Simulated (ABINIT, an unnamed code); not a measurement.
# ZrSe2 (P-3m1): one start, several treatments of the self-energy, part 2 of 2

How much does the gap of ZrSe2 (P-3m1) depend on the approximation to the self-energy?

ABINIT 10.8.3; PBE and many-body steps on it, plane waves. Known limits of the many-body steps: not at the basis limit; exchange with frozen shells missing; mesh may overstate the screening; no spin-orbit coupling; coarse k mesh.

So far. Step 5 (G0W0, von der Linden-Horsch plasmon pole): Against G0W0 in ABINIT (3×3×2 mesh, 219 bands, screening to 176.9 eV, Godby-Needs plasmon pole), the gap moves by +0.074 eV. Step 6 (G0W0, Hybertsen-Louie plasmon pole): Against G0W0 in ABINIT (3×3×2 mesh, 219 bands, screening to 176.9 eV, Godby-Needs plasmon pole), the gap moves by +0.149 eV.

**7. One-shot COHSEX**

This step: one-shot COHSEX on PBE, plane waves, norm-conserving pseudopotentials.

The input, run.abi:

```
acell 3*1.0 Angstrom
rprim 
  3.765999999623 0.000000000087 0.000000000000
  -1.882999999887 3.261451670282 0.000000000000
  0.000000000000 0.000000000000 6.150000000000
ntypat 2
znucl 40 34
natom 3
typat 1 2 2
xred 
  -0.000000000000 -0.000000000000 0.000000000000
  0.666666666667 0.333333333333 0.741954167904
  0.333333333333 0.666666666667 0.258045832096
pp_dirpath "pseudos"
pseudos "Zr.upf, Se.upf"
ecut 39
ngkpt 3 3 2
nshiftk 1
shiftk 0 0 0
kptopt 1
chksymbreak 0
istwfk *1
occopt 1
irdwfk 1
optdriver 4
nband 219
gwcalctyp 7
ecutsigx 39
symsigma 1
nkptgw 2
kptgw 
  0.0000000000 0.0000000000 0.0000000000
  0.3333333333 0.0000000000 0.5000000000
bdgw 
  20 24
  21 24
ecuteps 6.5
irdscr 1
indata_prefix "in"
outdata_prefix "out"
tmpdata_prefix "tmp"
```

The run is started by

```bash
OMP_NUM_THREADS=1 mpirun -n 8 abinit run.abi > log
```

The log of the run:

```text
.Version 10.8.3 of ABINIT. v10.8.2 released Aug 2026.

 Symmetries : space group P-3 m 1 (#164); Bravais hP (primitive hexag.)
[... echo of the input left out ...]
== DATASET  1 ==================================================================
-   mpi_nproc: 8, omp_nthreads: 1 (-1 if OMP is not activated)

--- !DatasetInfo
iteration_state: {dtset: 1, }
dimensions: {natom: 3, nkpt: 6, mband: 219, nsppol: 1, nspinor: 1, nspden: 1, mpw: 5958, }
cutoff_energies: {ecut:  39.0, pawecutdg:  -1.0, }
[...]
Band     E0 <VxcDFT>   SigX SigC(E0)      Z dSigC/dE  Sig(E)    E-E0       E
[...]
23   5.833 -13.008  -8.243  -6.436   1.000   0.000 -14.679  -1.671   4.162
       24   7.752 -14.875  -8.837  -7.544   1.000   0.000 -16.381  -1.506   6.246

== END DATASET(S) ==============================================================
================================================================================

 -outvars: echo values of variables after computation  --------
           etotal      0.0000000000E+00
            nband         219
             nkpt           6
          spgroup         164
 [... the other variables as echoed above ...]

 Calculation completed.
```

This step gave:

```yaml
quasiparticle_gap_on_the_points_computed: 1.874 eV
starting_gap_on_the_mesh: 0.4718 eV
k_of_the_valence_top: 0, 0, 0
k_of_the_conduction_bottom: 0.3333, 0, 0.5
least_direct_quasiparticle_gap_on_the_computed_points: 2.584 eV
```

Against G0W0 in ABINIT (3×3×2 mesh, 219 bands, screening to 176.9 eV, Godby-Needs plasmon pole), the gap moves by +0.143 eV.

**8. One-shot Hartree-Fock**

This step: one-shot Hartree-Fock on PBE, plane waves, norm-conserving pseudopotentials.

run.abi: that of step 7 with these lines changed.

```diff
@@ -25,4 +25,4 @@
 optdriver 4
-nband 219
-gwcalctyp 7
+nband 26
+gwcalctyp 5
 ecutsigx 39
@@ -36,4 +36,4 @@
   21 24
-ecuteps 6.5
-irdscr 1
+ixc_sigma 40
+fftgw 31
 indata_prefix "in"
```

The log of the run:

```text
.Version 10.8.3 of ABINIT. v10.8.2 released Aug 2026.

 Symmetries : space group P-3 m 1 (#164); Bravais hP (primitive hexag.)
[... echo of the input left out ...]
== DATASET  1 ==================================================================
-   mpi_nproc: 8, omp_nthreads: 1 (-1 if OMP is not activated)

--- !DatasetInfo
iteration_state: {dtset: 1, }
dimensions: {natom: 3, nkpt: 6, mband: 26, nsppol: 1, nspinor: 1, nspden: 1, mpw: 5958, }
cutoff_energies: {ecut:  39.0, pawecutdg:  -1.0, }
[...]
Band     E0 <VxcDFT>   SigX SigC(E0)      Z dSigC/dE  Sig(E)    E-E0       E
[...]
23   5.833 -13.008  -8.243   0.000   1.000   0.000  -8.243   4.765  10.598
       24   7.752 -14.875  -8.837   0.000   1.000   0.000  -8.837   6.038  13.790

== END DATASET(S) ==============================================================
================================================================================

 -outvars: echo values of variables after computation  --------
           etotal      0.0000000000E+00
            nband          26
             nkpt           6
          spgroup         164
 [... the other variables as echoed above ...]

 Calculation completed.
```

This step gave:

```yaml
quasiparticle_gap_on_the_points_computed: 8.248 eV
starting_gap_on_the_mesh: 0.4718 eV
k_of_the_valence_top: 0, 0, 0
k_of_the_conduction_bottom: 0.3333, 0, 0.5
least_direct_quasiparticle_gap_on_the_computed_points: 9.443 eV
```

Against G0W0 in ABINIT (3×3×2 mesh, 219 bands, screening to 176.9 eV, Godby-Needs plasmon pole), the gap moves by +6.517 eV.

**9. Side by side**

```tsv
run	mesh	bands	screening cutoff (eV)	DFT gap (eV)	gap on the mesh (eV)	direct (eV)	ε∞ used
G0W0, Godby-Needs plasmon pole	3×3×2	219	176.9	0.472	1.731	2.526	33.17
G0W0, von der Linden-Horsch plasmon pole	3×3×2	219	176.9	0.472	1.805	2.656	33.17
G0W0, Hybertsen-Louie plasmon pole	3×3×2	219	176.9	0.472	1.880	2.748	33.17
one-shot COHSEX	3×3×2	219	176.9	0.472	1.874	2.584	33.17
one-shot Hartree-Fock	3×3×2	-	-	0.472	8.248	9.443	-
```

**10. What came out**

- G0W0, Godby-Needs plasmon pole: 1.731 eV
- G0W0, von der Linden-Horsch plasmon pole: 1.805 eV
- G0W0, Hybertsen-Louie plasmon pole: 1.880 eV
- one-shot COHSEX: 1.874 eV
- one-shot Hartree-Fock: 8.248 eV
- known limits: not at the basis limit; exchange with frozen shells missing; mesh may overstate the screening; no spin-orbit coupling; coarse k mesh

In words: G0W0, von der Linden-Horsch plasmon pole: +0.074 eV against G0W0, Godby-Needs plasmon pole. G0W0, Hybertsen-Louie plasmon pole: +0.149 eV against G0W0, Godby-Needs plasmon pole. One-shot COHSEX: +0.143 eV against G0W0, Godby-Needs plasmon pole. One-shot Hartree-Fock: +6.517 eV against G0W0, Godby-Needs plasmon pole. Bare exchange alone opens the gap to 8.25 eV; against G0W0, correlation takes back 6.52 eV. Against experiment, by G0W0, Godby-Needs plasmon pole: the gap of 1.73 eV lies +0.53 eV from the measured 1.2 eV (indirect, quoted 2022). These are gaps on the mesh, at modest bands and cutoff. The calculation has static nuclei and no excitons; a measured gap holds zero-point and thermal motion, which mostly lowers it. Bands and cutoff are finite, so the gap is not at the basis limit. The miss can reach some tenths of an eV and take either sign; the mesh is an error of its own. In the G0W0 runs levels were corrected at 2 k points alone, so a gap called «on the mesh» is the least over those, and an edge elsewhere would be missed. A denser mesh or path gives a starting gap of 0.19 eV: the GW mesh misses a band edge, so its gaps are not the fundamental one. The 3×3×2 mesh is coarse for this cell, which bears on the long-range parts of exchange and screening. The norm-conserving file of at least one element keeps a d shell over frozen s and p shells of the same row. Exchange with those shells is missing from the self-energy, an error of 0.3 to 0.9 eV in cases checked, whose sign depends on which edge lies on those atoms. For the PBE start: The RPA ε∞ on this mesh reaches over 25; with a narrow direct gap a coarse mesh can overstate it, and the correction is then too small. The many-body steps are scalar-relativistic: spin-orbit coupling is not in them.

[Paths, hosts, dates, memory and timing lines, banners, echoed tables and standing remarks are left out of the program output.]

[Logs are printed without paths, hosts, clocks, repeated set-up lines and the standing remarks that a program may print on its own settings, such as how far it seeks lower states.]

[Runs of the session that timed out or met a known fault of the program may be left out.]

[Hosts, paths, dates, database ids (printed as entryN), source tags and the programs' standing remarks are cut or masked in the printed files.]

[G0W0 gaps are taken among the corrected bands and points alone; a level outside them can change the order at an edge.]

[Where the unnamed code stands beside ABINIT at settings called matched, ABINIT's density can come from a denser mesh and the files from another edition; pairs whose starting gaps differed by over 0.03 eV were left out, so agreement reads better than it is.]
